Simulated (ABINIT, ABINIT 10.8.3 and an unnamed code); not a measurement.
# Excitons of CaH2O2 (C2): kernels and approximations

Aim: the absorption spectrum of CaH2O2 (C2) with electron-hole interaction, and what each part of the kernel does.

Program: ABINIT 10.8.3 and the unnamed code. Level of theory: LDA and many-body steps on it, plane waves. Results are calculated unless marked as measured.

## (1) Set-up

It takes space group C2 (No. 5, monoclinic). The conventional cell has a = 6.317 Å, b = 3.591 Å, c = 5.011 Å, α = 90.00°, β = 97.25°, γ = 90.00°. Ca has 6 O at 2.38 to 2.39 Å nearest. H has 1 O at 0.98 Å nearest. Nearest to O lie 2 H at 0.98 to 2.33 Å and 3 Ca at 2.38 to 2.39 Å. Farther neighbours and most contacts between anions are not listed.

The cell and positions are those that the Materials Project relaxed with its own functionals (PBE, PBE+U or r2SCAN), kept fixed.

## (2) Empty states on the mesh, 4×4×2 mesh, 43 bands

This step: ABINIT 10.8.3; DFT, LDA, plane waves, norm-conserving pseudopotentials.

The sums over transitions need many empty states on a uniform mesh; this step solves for them.

The input, run.abi:

```
acell 3*1.0 Angstrom
rprim 
  3.158491000000 -1.795717000000 0.000000000000
  3.158491000000 1.795717000000 -0.000000000000
  -0.632559000000 -0.000000000000 4.971124000000
ntypat 3
znucl 20 1 8
natom 5
typat 1 2 2 3 3
xred 
  0.945035000000 0.054965000000 0.000000000000
  0.146910000000 0.430865000000 0.583473000000
  0.569135000000 0.853090000000 0.416527000000
  0.254064000000 0.361237000000 0.769702000000
  0.638763000000 0.745936000000 0.230298000000
pp_dirpath "pseudos"
pseudos "Ca.upf, H.upf, O.upf"
ecut 36
ngkpt 4 4 2
nshiftk 1
shiftk 0 0 0
kptopt 1
chksymbreak 0
iscf -2
irdden 1
istwfk *1
nband 43
nbdbuf 4
tolwfr 1e-09
nstep 60
prtvol 0
indata_prefix "in"
outdata_prefix "out"
tmpdata_prefix "tmp"
```

On the command line:

```bash
OMP_NUM_THREADS=1 mpirun -n 4 abinit run.abi > log
```

Numbers of over 12 decimals in the logs are rounded to 6 here.

Log:

```text
.Version 10.8.3 of ABINIT. v10.8.2 released Aug 2026.

 Symmetries : space group C2 (#  5); Bravais mC (1-face-center monocl.)
[... echo of the input left out ...]
== DATASET  1 ==================================================================
-   mpi_nproc: 4, omp_nthreads: 1 (-1 if OMP is not activated)

--- !DatasetInfo
iteration_state: {dtset: 1, }
dimensions: {natom: 5, nkpt: 14, mband: 43, nsppol: 1, nspinor: 1, nspden: 1, mpw: 3966, }
cutoff_energies: {ecut:  36.0, pawecutdg:  -1.0, }
[...]
0.67262    0.69432    0.74473    0.79549    0.81395    0.82087    0.87019    0.89490
   0.97456    0.98796    0.99538    1.03339    1.03364    1.09302    1.14636    1.15565
   1.20255    1.29392    1.33079
 prteigrs : prtvol=0 or 1, do not print more k-points.

== END DATASET(S) ==============================================================
================================================================================

 -outvars: echo values of variables after computation  --------
            nband          43
             nkpt          14
          spgroup           5
 [... the other variables as echoed above ...]

 Calculation completed.
```

The job ended after 10 s (4 MPI ranks of Intel Xeon 6975P-C (Granite Rapids), shared host; peak memory 0.33 GiB; 40 s of CPU time).

Numbers from this step:

```yaml
gap: 3.933 eV
k_of_the_valence_top: 0, 0, 0.5
k_of_the_conduction_bottom: 0, 0, 0
least_direct_gap: 3.987 eV
k_points_computed: 14
lowest_point_of_the_top_converged_band_above_the_valence_top: 30.02 eV
```

On this mesh the gap is 3.933 eV.

The density comes from a self-consistent run that is not shown.

## (3) Screening, 4×4×2 mesh, 39 bands, screening to 98 eV

The RPA dielectric matrix is built and inverted for each q.

This step: RPA screening on LDA, plane waves, norm-conserving pseudopotentials.

run.abi: that of step 2 with these lines changed.

```diff
@@ -23,10 +23,11 @@
 chksymbreak 0
-iscf -2
-irdden 1
 istwfk *1
-nband 43
-nbdbuf 4
-tolwfr 1e-09
-nstep 60
-prtvol 0
+occopt 1
+irdwfk 1
+optdriver 3
+nband 39
+ecuteps 3.6
+inclvkb 2
+awtr 1
+symchi 1
 indata_prefix "in"
```

Log:

```text
.Version 10.8.3 of ABINIT. v10.8.2 released Aug 2026.

 Symmetries : space group C2 (#  5); Bravais mC (1-face-center monocl.)
[... echo of the input left out ...]
== DATASET  1 ==================================================================
-   mpi_nproc: 4, omp_nthreads: 1 (-1 if OMP is not activated)

--- !DatasetInfo
iteration_state: {dtset: 1, }
dimensions: {natom: 5, nkpt: 14, mband: 39, nsppol: 1, nspinor: 1, nspden: 1, mpw: 3966, }
cutoff_energies: {ecut:  36.0, pawecutdg:  -1.0, }
[...]
--------------------------------------------------------------------------------
[... chi0 elements left out ...]
 For q-point:  0.000010 0.000020 0.000030
  dielectric constant =   2.5932
  dielectric constant without local fields =   2.8327

  Average fulfillment of the sum rule on Im[epsilon] for q-point    1 :     37.62  [%]
[... wings left out ...]
  q-point number  2        q = ( 0.250000, 0.000000, 0.000000) [r.l.u.]
--------------------------------------------------------------------------------
[... chi0 elements left out ...]
  Average fulfillment of the sum rule on Im[epsilon] for q-point    2 :     51.47  [%]

 [... 12 further q-points ...]
```

Elapsed: 9.3 s, on 4 MPI ranks; peak memory 0.81 GiB.

Numbers from this step:

```yaml
eps_infinity_with_local_fields_on_this_mesh_along_the_program_s_q_direction: 2.593
the_same_without_local_fields: 2.833
plasma_frequency: 24.22 eV
plane_waves_in_the_screening_matrix: 115
```

Local fields lower ε∞ by 8 %. On a Γ-centred mesh this coarse the value itself is usually too large, while a short band sum pulls it down.

## (4) Self-energy, 4×4×2 mesh, 39 bands, screening to 98 eV

The self-energy is evaluated for the states that the input lists, and the levels follow from it, in one-shot runs by the linearised quasiparticle equation.

This step: G0W0 on LDA, plane waves, norm-conserving pseudopotentials.

run.abi: that of step 3 with these lines changed.

```diff
@@ -26,8 +26,17 @@
 irdwfk 1
-optdriver 3
+optdriver 4
 nband 39
+gwcalctyp 0
+ecutsigx 36
+symsigma 1
+nkptgw 2
+kptgw 
+  0.0000000000 0.0000000000 0.5000000000
+  0.0000000000 0.0000000000 0.0000000000
+bdgw 
+  11 14
+  11 14
 ecuteps 3.6
-inclvkb 2
-awtr 1
-symchi 1
+irdscr 1
+ppmodel 1
 indata_prefix "in"
```

Log:

```text
.Version 10.8.3 of ABINIT. v10.8.2 released Aug 2026.

 Symmetries : space group C2 (#  5); Bravais mC (1-face-center monocl.)
[... echo of the input left out ...]
== DATASET  1 ==================================================================
-   mpi_nproc: 4, omp_nthreads: 1 (-1 if OMP is not activated)

--- !DatasetInfo
iteration_state: {dtset: 1, }
dimensions: {natom: 5, nkpt: 14, mband: 39, nsppol: 1, nspinor: 1, nspden: 1, mpw: 3966, }
cutoff_energies: {ecut:  36.0, pawecutdg:  -1.0, }
[...]
Band     E0 <VxcDFT>   SigX SigC(E0)      Z dSigC/dE  Sig(E)    E-E0       E
[...]
13   4.364 -10.110  -5.481  -2.729   0.863  -0.159  -8.470   1.640   6.004
       14   7.913 -14.283  -7.085  -3.273   0.850  -0.177 -10.948   3.336  11.249

== END DATASET(S) ==============================================================
================================================================================

 -outvars: echo values of variables after computation  --------
           etotal      0.0000000000E+00
            nband          39
             nkpt          14
          spgroup           5
 [... the other variables as echoed above ...]

 Calculation completed.
```

Wall time 3 s (4 MPI ranks); peak memory 0.18 GiB; 11 s of CPU time.

This step gave:

```yaml
g0w0_gap_on_the_points_computed: 6.592 eV
starting_gap_on_the_mesh: 3.933 eV
k_of_the_valence_top: 0, 0, 0.5
k_of_the_conduction_bottom: 0, 0, 0
least_direct_g0w0_gap_on_the_computed_points: 6.603 eV
```

The gap on the mesh goes from 3.93 eV to 6.59 eV, a correction of +2.66 eV.

The gap opens by 2.659 eV; the next steps shift the empty bands rigidly by 2.659 eV.

## (5) Excitons

Light makes an electron and a hole together. The Bethe-Salpeter equation adds their screened attraction and their exchange, in a window of bands around the gap.

This step: Bethe-Salpeter equation on LDA with a scissors shift, plane waves, norm-conserving pseudopotentials.

run.abi: that of step 4 with these lines changed.

```diff
@@ -26,17 +26,17 @@
 irdwfk 1
-optdriver 4
-nband 39
-gwcalctyp 0
-ecutsigx 36
-symsigma 1
-nkptgw 2
-kptgw 
-  0.0000000000 0.0000000000 0.5000000000
-  0.0000000000 0.0000000000 0.0000000000
-bdgw 
-  11 14
-  11 14
+optdriver 99
+bs_calctype 1
+mbpt_sciss 2.659 eV
+bs_loband 7
+nband 17
+bs_exchange_term 1
+bs_coulomb_term 11
+bs_coupling 0
+bs_algorithm 1
+bs_freq_mesh 0 13 0.1 eV
+zcut 0.15 eV
 ecuteps 3.6
+ecutwfn 18
+inclvkb 2
 irdscr 1
-ppmodel 1
 indata_prefix "in"
```

Log:

```text
.Version 10.8.3 of ABINIT. v10.8.2 released Aug 2026.

 Symmetries : space group C2 (#  5); Bravais mC (1-face-center monocl.)
[... echo of the input left out ...]
== DATASET  1 ==================================================================
-   mpi_nproc: 4, omp_nthreads: 1 (-1 if OMP is not activated)

--- !DatasetInfo
iteration_state: {dtset: 1, }
dimensions: {natom: 5, nkpt: 14, mband: 17, nsppol: 1, nspinor: 1, nspden: 1, mpw: 1412, }
cutoff_energies: {ecut:  18.0, pawecutdg:  -1.0, }
electrons: {nelect:   2.40000000E+01, charge:   0.00000000E+00, occopt:   1.00000000E+00, tsmear:   1.00000000E-02, }

 Exciton: Calculation of dielectric properties by solving the Bethe-Salpeter equation
 in frequency domain and reciprocal space on a transitions basis set.
 Based on a program developed by L. Reining, V. Olevano, F. Sottile,
 S. Albrecht, and G. Onida. Incorporated in ABINIT by M. Giantomassi.

.Using double precision arithmetic ; gwpc =  8

[... cell and pseudopotentials left out ...]
--------------------------------------------------------------------------------

 ==== K-mesh for the wavefunctions ====
 Number of points in the irreducible wedge :    14
[... list of points left out ...]
 Together with  2 symmetry operations and time-reversal symmetry
 yields    32 points in the full Brillouin Zone.

 ==== Q-mesh for the screening function ====
 Number of points in the irreducible wedge :    14
[... list of points left out ...]
 Together with  2 symmetry operations and time-reversal symmetry
 yields    32 points in the full Brillouin Zone.

 vcoul_init : cutoff-mode = AUXILIARY_FUNCTION
 q-points for optical limit:   1
     1)      0.000010    0.000020    0.000030
 setmesh: FFT mesh size selected  =    20x   20x   25
          total number of points  =        10000

 ==== Fundamental parameters for the solution of the Bethe-Salpeter equation: ====
 Algorithm: Direct diagonalization.
 Dimension of the v, W matrices,  npweps  = 115
 Cutoff for the wavefunctions,    npwwfn  = 1399
 Number of k-points in the IBZ,   nkibz   = 14
 Highest empty band included,     nband   = 17
 === Spin UP ===
 Number of resonant transitions          960
 Lowest occupied state                   7
 Highest occupied state                  12
 Lowest unoccupied state                 13
 Highest unoccupied state                17
 Minimum frequency [eV]           Emin    =   0.00
 Maximum frequency [eV]           Emax    =  13.00
 Frequency step [eV]              dE      =   0.10
 Lorentzian broadening [eV]       eta     =   0.15
 RPA L0 with KS energies and KS wavefunctions
 Scissors operator energy [eV] =          2.66
 Local fields effects (v term) included
 Excitonic effects (W term) included
 Full W_GG' included
 W is read from an external SCR file
 Resonant-only calculation (Hermitian case)

 Calculating epsilon_Macro(q-->0,w), along the following directions:
 q = (  0.937155  0.000000  0.000000) [r.l.u.]
 q = (  0.000000  0.937155  0.000000) [r.l.u.]
 q = (  0.000000  0.000000  1.495112) [r.l.u.]
 q = (  0.949945  0.949945 -0.190248) [r.l.u.]
 q = ( -0.540079  0.540079  0.000000) [r.l.u.]
 q = (  0.000000  0.000000  1.495112) [r.l.u.]
 Number of electrons calculated from density =   23.9800; Expected =   24.0000
 average of density, n =  0.063016
 r_s =    1.5589
 omega_plasma =   24.2148 [eV]

. Writing resonant excitonic Hamiltonian on file out_BSR; file size=   0.01 [Gb].
 Direct diagonalization of the resonant excitonic Hamiltonian, Matrix size= 960
. Using LAPACK sequential version.
 Excitonic eigenvalues in eV up to n=   32
   5.32005   5.33885   6.07130   6.10837   6.68956   6.72983   6.73792   6.89866
   6.94604   7.02176   7.06342   7.14033   7.20476   7.31811   7.34260   7.38764
   7.44027   7.48991   7.52230   7.57628   7.60439   7.61182   7.61994   7.63634
   7.64420   7.65775   7.68168   7.70612   7.71464   7.72636   7.73465   7.74837

 First excitonic eigenvalue=    5.32 [eV]
 Last  excitonic eigenvalue=   15.90 [eV]

 GW  direct gap       6.65  0.00 [eV]
 EXC direct gap       5.32  0.00 [eV]
 EXC binding energy   1.33  0.00 [eV]

 Excitonic eigenvalues up to the GW energy gap [eV]
  1 (  5.32  0.00)
  2 (  5.34  0.00)
  3 (  6.07  0.00)
  4 (  6.11  0.00)

 Macroscopic dielectric function:
 omega [eV] <KS_RPA_nlf>  <GW_RPA_nlf>  <BSE>
   0.0000   2.0835   0.0000   1.8019   0.0000   2.0203   0.0000
   0.1000   2.0838   0.0007   1.8020   0.0002   2.0205   0.0005
   0.2000   2.0844   0.0013   1.8022   0.0005   2.0210   0.0010
   0.3000   2.0855   0.0020   1.8026   0.0007   2.0219   0.0016
   0.4000   2.0870   0.0026   1.8032   0.0009   2.0231   0.0021
   0.5000   2.0890   0.0033   1.8039   0.0012   2.0246   0.0026
   0.6000   2.0914   0.0040   1.8047   0.0014   2.0266   0.0032
   0.7000   2.0944   0.0047   1.8057   0.0016   2.0289   0.0037
   0.8000   2.0977   0.0054   1.8069   0.0019   2.0315   0.0043
   0.9000   2.1016   0.0062   1.8083   0.0021   2.0346   0.0049

 Writing KS-RPA macroscopic dielectric function without local fields to file: out_RPA_NLF_MDF
 Writing GW-RPA macroscopic dielectric function without local fields to file: out_GW_NLF_MDF
 Writing EXC Macroscopic dielectric function to file: out_EXC_MDF

== END DATASET(S) ==============================================================
================================================================================

 -outvars: echo values of variables after computation  --------
           etotal      0.0000000000E+00
            nband          17
             nkpt          14
          spgroup           5
 [... the other variables as echoed above ...]

 Calculation completed.
```

The job ended after 12 s (4 MPI ranks; peak memory 0.42 GiB; 45 s of CPU time).

This step gave:

```
direct gap of the transition levels                            : 6.646 eV
transitions in the window                                      : 960
first strong exciton (over a fiftieth of the strongest listed) : 5.320 eV
lowest state                                                   : 5.320 eV
binding of the lowest state below the direct gap               : 1.326 eV
Coulomb term of one mesh cell                                  : 1.295 eV
```

The binding is 1.0 times the screened Coulomb term of one mesh cell (1.30 eV), so it is not shown settled.

The lowest state lies at 5.320 eV, 1.326 eV under the direct gap.

Lines within 3 meV are set at the lowest of them, and the highest group, which the list may cut short, is left out. Lines of the exciton spectrum (strongest = 100):

```
position (eV)  oscillator strength, relative
        5.320                            100
        5.339                             90
        6.071                            0.5
        6.108                             23
        6.690                            100
        6.730                             74
        6.738                             56
        6.899                            3.5
        6.946                            1.5
        7.022                            0.4
        7.063                            0.5
        7.140                            1.0
        7.205                            0.4
        7.318                            0.7
        7.343                            6.6
```

The ε₂ has structure finer than the step of the table below, so its rows give means over 0.25 eV, whole bins alone (the curve runs from 0 to 13 eV). Peaks (eV: height): BSE 5.300: 2.67, 6.700: 3.39, 8.200: 2.91, 9.900: 1.93; no electron-hole interaction 6.700: 1.03, 8.300: 1.68, 9.300: 2.44, 10.500: 2.81, 11.800: 2.30; Kohn-Sham, no shift 4.000: 1.11, 5.600: 1.79, 6.600: 2.42, 7.800: 2.83, 9.100: 2.31, 10.300: 2.11.

Mean over the three Cartesian directions of q; broadening 0.15 eV; transition window only. Limits: finite bands, cutoff and mesh; coarse k mesh; exciton not shown settled in the k mesh. The ε₂ by photon energy; means over each step:

```
photon energy (eV)      BSE  no electron-hole interaction  Kohn-Sham, no shift
              0.25  0.00130                        5.7e-4              0.00163
              0.50  0.00260                       0.00115              0.00328
              0.75  0.00397                       0.00175              0.00503
              1.00  0.00538                       0.00234              0.00690
              1.25  0.00691                       0.00298              0.00893
              1.50  0.00859                       0.00363               0.0112
              1.75   0.0104                       0.00432               0.0139
              2.00   0.0124                       0.00506               0.0172
              2.25   0.0148                       0.00586               0.0212
              2.50   0.0176                       0.00672               0.0266
              2.75   0.0209                       0.00767               0.0342
              3.00   0.0250                       0.00871               0.0465
              3.25   0.0302                       0.00986               0.0696
              3.50   0.0370                        0.0112                0.130
              3.75   0.0464                        0.0127                0.384
              4.00   0.0605                        0.0144                0.881
              4.25   0.0832                        0.0165                0.400
              4.50    0.126                        0.0191                0.191
              4.75    0.228                        0.0223                0.218
              5.00    0.608                        0.0265                0.263
              5.25     1.98                        0.0323                0.446
              5.50     1.44                        0.0411                 1.28
              5.75    0.524                        0.0559                 1.15
              6.00    0.553                        0.0872                0.846
              6.25    0.680                         0.181                 1.28
              6.50     1.49                         0.607                 2.03
              6.75     2.72                         0.779                 2.31
              7.00     1.21                         0.276                 1.97
              7.25    0.896                         0.186                 2.14
              7.50     1.56                         0.244                 2.23
              7.75     2.31                         0.290                 2.70
              8.00     2.65                         0.673                 2.58
              8.25     2.72                          1.47                 2.46
              8.50     2.43                         0.895                 2.22
              8.75     2.17                         0.986                 1.68
              9.00     1.59                          1.50                 2.04
              9.25     1.59                          2.27                 2.04
              9.50     1.77                          2.20                 1.66
              9.75     1.89                          1.97                 1.58
             10.00     1.83                          2.17                 1.63
             10.25     1.54                          2.40                 2.02
             10.50     1.57                          2.73                 1.66
             10.75     1.40                          2.50                 1.20
             11.00     1.39                          2.44                 1.24
             11.25     1.62                          2.00                 1.27
             11.50     1.55                          1.71                 1.30
             11.75     1.40                          2.19                0.987
             12.00     1.06                          1.86                0.828
             12.25     1.01                          1.61                0.617
             12.50    0.852                          1.56                0.483
             12.75    0.769                          1.78                0.373
```

[end of part 1 of 3]

[Paths, hosts, dates, memory and timing lines, banners, echoed tables and standing remarks are left out of the program output.]

[Logs are printed without paths, hosts, clocks, repeated set-up lines and the standing remarks that a program may print on its own settings, such as how far it seeks lower states.]

[Runs of the session that timed out or met a known fault of the program may be left out.]

[Hosts, paths, dates, database ids (printed as entryN), source tags and the programs' standing remarks are cut or masked in the printed files.]

[G0W0 gaps are taken among the corrected bands and points alone; a level outside them can change the order at an edge.]

[Where the unnamed code stands beside ABINIT at settings called matched, ABINIT's density can come from a denser mesh and the files from another edition; pairs whose starting gaps differed by over 0.03 eV were left out, so agreement reads better than it is.]
